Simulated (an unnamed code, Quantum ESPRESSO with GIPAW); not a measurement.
# Solid-state NMR of KCaF3 by GIPAW

The task is to compute NMR shifts of KCaF3 site by site and to simulate its spectra.

Method: DFT, PBEsol, plane-wave PAW (pslibrary 1.0.0 recipes), scalar-relativistic, GIPAW; a patched development version of the program, in Quantum ESPRESSO with GIPAW 8.0dev (patched build).

**1. The starting structure**

Symmetry: Pnma, No. 62, orthorhombic system. The conventional cell has a = 6.221 Å, b = 8.716 Å, c = 6.128 Å, α = 90.00°, β = 90.00°, γ = 90.00°. Nearest to Ca lie 6 F at 2.24 to 2.25 Å. Nearest to K lie 8 F at 2.65 to 3.06 Å. F has 2 Ca at 2.24 Å and 2 K at 2.65 to 2.74 Å nearest. Nearest to F lie 2 Ca at 2.25 Å and 3 K at 2.66 to 3.06 Å. Farther neighbours and most contacts between anions are not listed.

The cell is a computed entry of the Materials Project; it need not be the form that is stable at ambient conditions.

A relaxation of the atoms beforehand (Quantum ESPRESSO with GIPAW) moved none by more than 0.003 Å.

**2. Self-consistent run**

The shielding is a linear response of the occupied states, which this run provides. It is converged far beyond what an energy needs, since the response uses the wavefunctions themselves. No empty states are asked for: the response is solved without them. The mesh has a spacing of 0.37 Å⁻¹ at most. The PAW files were made with ld1.x from the pslibrary 1.0.0 recipes, with GIPAW reconstruction switched on (the recipe of F slightly mended, as the packaged one fails to give a sound file).

The input, scf.in:

```
&control
  calculation = 'scf'
  prefix = 'x'
  outdir = './tmp/'
  pseudo_dir = './'
/
&system
  ibrav = 0
  nat = 20
  ntyp = 3
  ecutwfc = 55
  ecutrho = 330
  nbnd = 80
/
&electrons
  conv_thr = 1.0d-10
  mixing_beta = 0.7
  electron_maxstep = 100
/
ATOMIC_SPECIES
  Ca 40.078 Ca.pbesol-spn-kjpaw_psl.1.0.0-gipaw.UPF
  K 39.098 K.pbesol-spn-kjpaw_psl.1.0.0-gipaw.UPF
  F 18.998 F.pbesol-n-kjpaw_psl.1.0.0-gipaw.UPF
CELL_PARAMETERS angstrom
  6.22062595 0.00000000 0.00000000
  0.00000000 8.71579992 0.00000000
  0.00000000 0.00000000 6.12777352
ATOMIC_POSITIONS crystal
  Ca 0.00000000 0.50000000 0.00000000
  Ca 0.50000000 0.50000000 0.50000000
  Ca 0.50000000 0.00000000 0.50000000
  Ca 0.00000000 0.00000000 0.00000000
  K 0.96031085 0.75000000 0.50881232
  K 0.53968915 0.25000000 0.00881232
  K 0.46031085 0.75000000 0.99118768
  K 0.03968915 0.25000000 0.49118768
  F 0.02853800 0.75000000 0.08165875
  F 0.47146200 0.25000000 0.58165875
  F 0.52853800 0.75000000 0.41834125
  F 0.97146200 0.25000000 0.91834125
  F 0.29194532 0.04299857 0.20674961
  F 0.20805468 0.95700143 0.70674961
  F 0.79194532 0.45700143 0.29325039
  F 0.70805468 0.54299857 0.79325039
  F 0.70805468 0.95700143 0.79325039
  F 0.79194532 0.04299857 0.29325039
  F 0.20805468 0.54299857 0.70674961
  F 0.29194532 0.45700143 0.20674961
K_POINTS automatic
  3 2 3 1 1 1
```

Launch:

```console
$ mpirun -np 4 pw.x -nk 4 -in scf.in > scf.out
```

Output:

```text
using ibrav=0 with symmetry is DISCOURAGED, use correct ibrav instead

     bravais-lattice index     =            0
     lattice parameter (alat)  =      11.7553  a.u.
     unit-cell volume          =    2242.0260 (a.u.)^3
     number of atoms/cell      =           20
     number of atomic types    =            3
     number of electrons       =       160.00
     number of Kohn-Sham states=           80
     kinetic-energy cutoff     =      55.0000  Ry
     charge density cutoff     =     330.0000  Ry
     scf convergence threshold =      1.0E-10
     mixing beta               =       0.7000
     number of iterations used =            8  plain     mixing
     Exchange-correlation= SLA-PW-PSX-PSC
                           (   1   4  10   8   0   0   0)
[...]
Ca               10.00    40.07800     Ca( 1.00)
     K                 9.00    39.09800     K ( 1.00)
     F                 7.00    18.99800     F ( 1.00)

      8 Sym. Ops., with inversion, found ( 6 have fractional translation)
[...]
number of k points=     4
[...]
Dense  grid:   226951 G-vectors     FFT dimensions: (  72,  96,  72)

     Smooth grid:   123437 G-vectors     FFT dimensions: (  60,  80,  60)

     Check: negative core charge=   -0.000003

     Initial potential from superposition of free atoms

     starting charge     159.9073, renormalised to     160.0000
     Starting wfcs are  112 randomized atomic wfcs

     Self-consistent Calculation

     iteration #  1     ecut=    55.00 Ry     beta= 0.70
     Davidson diagonalization with overlap
     ethr =  1.00E-02,  avg # of iterations =  2.0

     total energy              =   -1679.20525622 Ry
     estimated scf accuracy    <       2.94822855 Ry

     iteration #  2     ecut=    55.00 Ry     beta= 0.70
     Davidson diagonalization with overlap
     ethr =  1.84E-03,  avg # of iterations =  5.0

     total energy              =   -1680.25821919 Ry
     estimated scf accuracy    <       4.36993500 Ry

     iteration #  3     ecut=    55.00 Ry     beta= 0.70
     Davidson diagonalization with overlap
     ethr =  1.84E-03,  avg # of iterations =  2.0

     total energy              =   -1680.70103289 Ry
     estimated scf accuracy    <       0.24644371 Ry

[...]
total energy              =   -1681.03607631 Ry
[...]
iteration # 16     ecut=    55.00 Ry     beta= 0.70
     Davidson diagonalization with overlap
     ethr =  2.17E-13,  avg # of iterations =  5.2

     total energy              =   -1681.03607631 Ry
     estimated scf accuracy    <          1.1E-10 Ry

     iteration # 17     ecut=    55.00 Ry     beta= 0.70
     Davidson diagonalization with overlap
     ethr =  1.00E-13,  avg # of iterations =  5.0

     End of self-consistent calculation
     [one-electron energies left out]

!    total energy              =   -1681.03607631 Ry
     total all-electron energy =    -12640.500317 Ry
     estimated scf accuracy    <          2.7E-12 Ry

     The total energy is the sum of the following terms:
     one-electron contribution =    -479.77563185 Ry
     hartree contribution      =     322.64113096 Ry
     xc contribution           =    -207.08620611 Ry
     ewald contribution        =    -739.04634994 Ry
     one-center paw contrib.   =    -577.76901937 Ry

     convergence has been achieved in  17 iterations
[...]
JOB DONE.
```

Run time: 3 min. Hardware: 4 MPI ranks of Arm Neoverse N1, shared host; peak memory 1.8 GiB; 12 min of CPU time.

It converged in 17 cycles to an estimated accuracy of 3e-12 Ry, on 4 irreducible k-points.

**3. Magnetic response**

A uniform field breaks periodicity, so gipaw.x applies it as a wave of small q and takes the limit. It solves for the first-order states, builds the induced current and gets the field at each nucleus by Biot–Savart; the PAW spheres add what the smooth waves miss near the nuclei. pawproj makes the reconstruction use the PAW data sets' own projectors.

The input, nmr.in:

```
&inputgipaw
  job = 'nmr'
  prefix = 'x'
  tmp_dir = './tmp/'
  restart_mode = 'from_scratch'
  verbosity = 'low'
  q_gipaw = 0.01
  spline_ps = .true.
  conv_threshold = 1.0d-11
  use_nmr_macroscopic_shape = .false.
  pawproj(1) = .true.
  pawproj(2) = .true.
  pawproj(3) = .true.
/
```

Launch:

```console
$ mpirun -np 4 gipaw.x -in nmr.in > nmr.out
```

Output:

```text
[banner, memory and clock lines left out]
[a note of our patched build left out]

     Parallelizing q-star over 1 images

     IMPORTANT: XC functional enforced from input :
     Exchange-correlation= PBESOL
                           (   1   4  10   8   0   0   0)
     Any further DFT definition will be discarded
     Please, verify this is what you really want

     Check: negative core charge=   -0.000003
[...]
projs nearly linearly dependent: l=0  n1,n2= 1, 2  s=  0.99168239
[...]
projs nearly linearly dependent: l=0  n1,n2= 1, 2  s=  0.99583929
[...]
alpha_pv=     70.4581 eV

     spline_ps is .false., expect some extrapolation errors

     q-space interpolation up to    66.00 Rydberg

     GIPAW job: nmr
     NMR macroscopic correction: no
[...]
Computing the magnetic susceptibility     isolve=0    ethr=  0.1000E-10
     Starting from scratch
     k-point #    1 of     4      pool #  1    cpu time:       4.2
[...]
End of magnetic susceptibility calculation

     f-sum rule (1st term):
          -148.4749          0.0000          0.0000
             0.0000       -148.4685          0.0000
             0.0000          0.0000       -148.4731

     f-sum rule (2nd term):
            -5.8595          0.0000          0.0000
             0.0000         -5.8575          0.0000
             0.0000          0.0000         -5.8614

     f-sum rule (should be  -154.3025):
          -154.3345          0.0000          0.0000
             0.0000       -154.3260          0.0000
             0.0000          0.0000       -154.3346

[... susceptibilities left out ...]
     Contributions to the NMR chemical shifts: -------------------------------

     Macroscopic shape contribution in ppm:                    0.00
             0.0000          0.0000          0.0000
             0.0000          0.0000          0.0000
             0.0000          0.0000          0.0000

     Core contribution in ppm:

     Atom  1  Ca  pos: (  0.000000  0.700557  0.000000)  core sigma:        1264.01
     Atom  2  Ca  pos: (  0.500000  0.700557  0.492537)  core sigma:        1264.01
     Atom  3  Ca  pos: (  0.500000  0.000000  0.492537)  core sigma:        1264.01
     Atom  4  Ca  pos: (  0.000000  0.000000  0.000000)  core sigma:        1264.01
     Atom  5  K   pos: (  0.960311  1.050835  0.501218)  core sigma:        1192.38
     Atom  6  K   pos: (  0.539689  0.350278  0.008681)  core sigma:        1192.38
     Atom  7  K   pos: (  0.460311  1.050835  0.976393)  core sigma:        1192.38
     Atom  8  K   pos: (  0.039689  0.350278  0.483856)  core sigma:        1192.38
     Atom  9  F   pos: (  0.028538  1.050835  0.080440)  core sigma:         305.83
     Atom 10  F   pos: (  0.471462  0.350278  0.572977)  core sigma:         305.83
     Atom 11  F   pos: (  0.528538  1.050835  0.412097)  core sigma:         305.83
     Atom 12  F   pos: (  0.971462  0.350278  0.904634)  core sigma:         305.83
     Atom 13  F   pos: (  0.291945  0.060246  0.203664)  core sigma:         305.83
     Atom 14  F   pos: (  0.208055  1.340867  0.696200)  core sigma:         305.83
     Atom 15  F   pos: (  0.791945  0.640311  0.288873)  core sigma:         305.83
     Atom 16  F   pos: (  0.708055  0.760802  0.781410)  core sigma:         305.83
     Atom 17  F   pos: (  0.708055  1.340867  0.781410)  core sigma:         305.83
     Atom 18  F   pos: (  0.791945  0.060246  0.288873)  core sigma:         305.83
     Atom 19  F   pos: (  0.208055  0.760802  0.696200)  core sigma:         305.83
     Atom 20  F   pos: (  0.291945  0.640311  0.203664)  core sigma:         305.83

     Bare contribution in ppm:

     Atom  1  Ca  pos: (  0.000000  0.700557  0.000000)  bare sigma:          99.94
[...]
Atom  2  Ca  pos: (  0.500000  0.700557  0.492537)  bare sigma:          99.94
[...]
Atom  3  Ca  pos: (  0.500000  0.000000  0.492537)  bare sigma:          99.94
[...]
Atom  4  Ca  pos: (  0.000000  0.000000  0.000000)  bare sigma:          99.94
[...]
Atom  5  K   pos: (  0.960311  1.050835  0.501218)  bare sigma:         121.14
[...]
Atom  6  K   pos: (  0.539689  0.350278  0.008681)  bare sigma:         121.14
[...]
Atom  7  K   pos: (  0.460311  1.050835  0.976393)  bare sigma:         121.14
[...]
Atom  8  K   pos: (  0.039689  0.350278  0.483856)  bare sigma:         121.14
[...]
Atom  9  F   pos: (  0.028538  1.050835  0.080440)  bare sigma:          76.61
[...]
Atom 10  F   pos: (  0.471462  0.350278  0.572977)  bare sigma:          76.61
[...]
Atom 11  F   pos: (  0.528538  1.050835  0.412097)  bare sigma:          76.61
[...]
Atom 12  F   pos: (  0.971462  0.350278  0.904634)  bare sigma:          76.61
[...]
Atom 13  F   pos: (  0.291945  0.060246  0.203664)  bare sigma:          77.53
[...]
Atom 14  F   pos: (  0.208055  1.340867  0.696200)  bare sigma:          77.53
[...]
Atom 15  F   pos: (  0.791945  0.640311  0.288873)  bare sigma:          77.53
[...]
Atom 13  F   pos: (  0.291945  0.060246  0.203664)  para_oo sigma:           1.30
[...]
Atom 14  F   pos: (  0.208055  1.340867  0.696200)  para_oo sigma:           1.30
[...]
Atom 15  F   pos: (  0.791945  0.640311  0.288873)  para_oo sigma:           1.30
[...]
Atom 16  F   pos: (  0.708055  0.760802  0.781410)  para_oo sigma:           1.30
[...]
Atom 17  F   pos: (  0.708055  1.340867  0.781410)  para_oo sigma:           1.30
[...]
Atom 18  F   pos: (  0.791945  0.060246  0.288873)  para_oo sigma:           1.30
[...]
Atom 19  F   pos: (  0.208055  0.760802  0.696200)  para_oo sigma:           1.30
[...]
Atom 20  F   pos: (  0.291945  0.640311  0.203664)  para_oo sigma:           1.30
[...]
Paramagnetic US L_R Q_R contribution in ppm:

     Atom  1  Ca  pos: (  0.000000  0.700557  0.000000)  para_lq sigma:         258.71
[...]
Atom  2  Ca  pos: (  0.500000  0.700557  0.492537)  para_lq sigma:         258.71
[...]
Atom  3  Ca  pos: (  0.500000  0.000000  0.492537)  para_lq sigma:         258.71
[...]
Atom  4  Ca  pos: (  0.000000  0.000000  0.000000)  para_lq sigma:         258.71
[...]
Atom  5  K   pos: (  0.960311  1.050835  0.501218)  para_lq sigma:         101.83
[...]
Atom  6  K   pos: (  0.539689  0.350278  0.008681)  para_lq sigma:         101.83
[...]
Atom  7  K   pos: (  0.460311  1.050835  0.976393)  para_lq sigma:         101.83
[...]
Atom  8  K   pos: (  0.039689  0.350278  0.483856)  para_lq sigma:         101.83
[...]
Atom  9  F   pos: (  0.028538  1.050835  0.080440)  para_lq sigma:        -315.50
[...]
Atom 10  F   pos: (  0.471462  0.350278  0.572977)  para_lq sigma:        -315.50
[...]
Atom 11  F   pos: (  0.528538  1.050835  0.412097)  para_lq sigma:        -315.50
[...]
Atom 12  F   pos: (  0.971462  0.350278  0.904634)  para_lq sigma:        -315.50
[...]
Atom 13  F   pos: (  0.291945  0.060246  0.203664)  para_lq sigma:        -316.08
[...]
Atom 14  F   pos: (  0.208055  1.340867  0.696200)  para_lq sigma:        -316.08
[...]
Atom 15  F   pos: (  0.791945  0.640311  0.288873)  para_lq sigma:        -316.08
[...]
Atom 16  F   pos: (  0.708055  0.760802  0.781410)  para_lq sigma:        -316.08
[...]
Atom 17  F   pos: (  0.708055  1.340867  0.781410)  para_lq sigma:        -316.08
[...]
Atom 18  F   pos: (  0.791945  0.060246  0.288873)  para_lq sigma:        -316.08
[...]
Atom 19  F   pos: (  0.208055  0.760802  0.696200)  para_lq sigma:        -316.08
[...]
Atom 20  F   pos: (  0.291945  0.640311  0.203664)  para_lq sigma:        -316.08
[...]
Total NMR chemical shifts in ppm: ---------------------------------------
     (adopting the Simpson convention for anisotropy and asymmetry)-----------

     Atom  1  Ca  pos: (  0.000000  0.700557  0.000000)  Total sigma:        1083.04
          1081.9980          6.1103         -0.2111
             6.1018       1083.6368          0.0428
             2.3415         -3.6114       1083.4872

     Ca      1    anisotropy:    -10.38    eta:    0.7395
[...]
Atom  2  Ca  pos: (  0.500000  0.700557  0.492537)  Total sigma:        1083.04
[... its tensor is left out ...]
     Atom  3  Ca  pos: (  0.500000  0.000000  0.492537)  Total sigma:        1083.04
[... its tensor is left out ...]
     Atom  4  Ca  pos: (  0.000000  0.000000  0.000000)  Total sigma:        1083.04
[... its tensor is left out ...]
     Atom  5  K   pos: (  0.960311  1.050835  0.501218)  Total sigma:        1196.21
          1194.8056          0.0000          8.2671
             0.0000       1191.5826          0.0000
             9.5293          0.0000       1202.2312

     K       5    anisotropy:     17.93    eta:    0.2264
[...]
Atom  6  K   pos: (  0.539689  0.350278  0.008681)  Total sigma:        1196.21
[... its tensor is left out ...]
     Atom  7  K   pos: (  0.460311  1.050835  0.976393)  Total sigma:        1196.21
[... its tensor is left out ...]
     Atom  8  K   pos: (  0.039689  0.350278  0.483856)  Total sigma:        1196.21
[... its tensor is left out ...]
     Atom  9  F   pos: (  0.028538  1.050835  0.080440)  Total sigma:         222.02
           153.8065          0.0000         -7.1486
            -0.0000        337.2254         -0.0000
            -7.7915          0.0000        175.0157

     F       9    anisotropy:    172.81    eta:    0.2252
[...]
Atom 10  F   pos: (  0.471462  0.350278  0.572977)  Total sigma:         222.02
[... its tensor is left out ...]
     Atom 11  F   pos: (  0.528538  1.050835  0.412097)  Total sigma:         222.02
[... its tensor is left out ...]
     Atom 12  F   pos: (  0.971462  0.350278  0.904634)  Total sigma:         222.02
[... its tensor is left out ...]
     Atom 13  F   pos: (  0.291945  0.060246  0.203664)  Total sigma:         227.03
           259.4628         12.1512         88.2354
            12.9803        166.2336         -6.3136
            89.5680         -6.3753        255.3894

     F      13    anisotropy:    179.16    eta:    0.2239
[...]
Atom 14  F   pos: (  0.208055  1.340867  0.696200)  Total sigma:         227.03
[... its tensor is left out ...]
     Atom 15  F   pos: (  0.791945  0.640311  0.288873)  Total sigma:         227.03
[... its tensor is left out ...]
     Atom 16  F   pos: (  0.708055  0.760802  0.781410)  Total sigma:         227.03
[... its tensor is left out ...]
     Atom 17  F   pos: (  0.708055  1.340867  0.781410)  Total sigma:         227.03
[... its tensor is left out ...]
     Atom 18  F   pos: (  0.791945  0.060246  0.288873)  Total sigma:         227.03
[... its tensor is left out ...]
     Atom 19  F   pos: (  0.208055  0.760802  0.696200)  Total sigma:         227.03
[... its tensor is left out ...]
     Atom 20  F   pos: (  0.291945  0.640311  0.203664)  Total sigma:         227.03
[... its tensor is left out ...]
```

Wall time 28 min (4 MPI ranks); peak memory 1.3 GiB; 1.9 h of CPU time.

The f-sum rule is met to 0.032 of 154.3 (0.02 %). Converged shieldings require that this miss be small, but a small miss does not prove them.

From the symmetric part of each tensor, with principal values σ11 ≤ σ22 ≤ σ33: σ_iso is their mean, the span is σ33 − σ11 and the skew 3(σ_iso − σ22)/span. (gipaw.x prints an anisotropy in another convention.)

```csv
site,atom no.,atoms in cell,σ_iso (ppm),span (ppm),skew
Ca,1,4,1083,13,-0.21
K,5,4,1196.2,19.3,0.72
F(1),9,4,222.0,185.8,0.72
F(2),13,8,227.0,192.5,0.72
```

The macroscopic shape term is switched off. For a spherical sample the valence susceptibility of this run would add about 8 ppm to every site, a rough estimate, since the susceptibility converges slowly and lacks part of the PAW terms. Differences within the crystal don't depend on it, but shieldings of different compounds can't be compared to better than a few ppm without it.

In this run the largest span is that of F(2) (site symmetry 1), with principal values 153.9, 180.7 and 346.5 ppm.

(Part 1 of 2 ends here.)

[Banner, clock, file and message-heading lines were taken out of the pw.x and gipaw.x logs.]

[Logs are printed without paths, hosts, clocks, repeated set-up lines and the standing remarks that a program may print on its own settings, such as how far it seeks lower states.]

[Hosts, paths, dates, database ids (printed as entryN), source tags and the programs' standing remarks are cut or masked in the printed files.]

[Where no reference line passes its bar on scatter, no shift is given, so a measured shift of this compound may stand uncompared.]
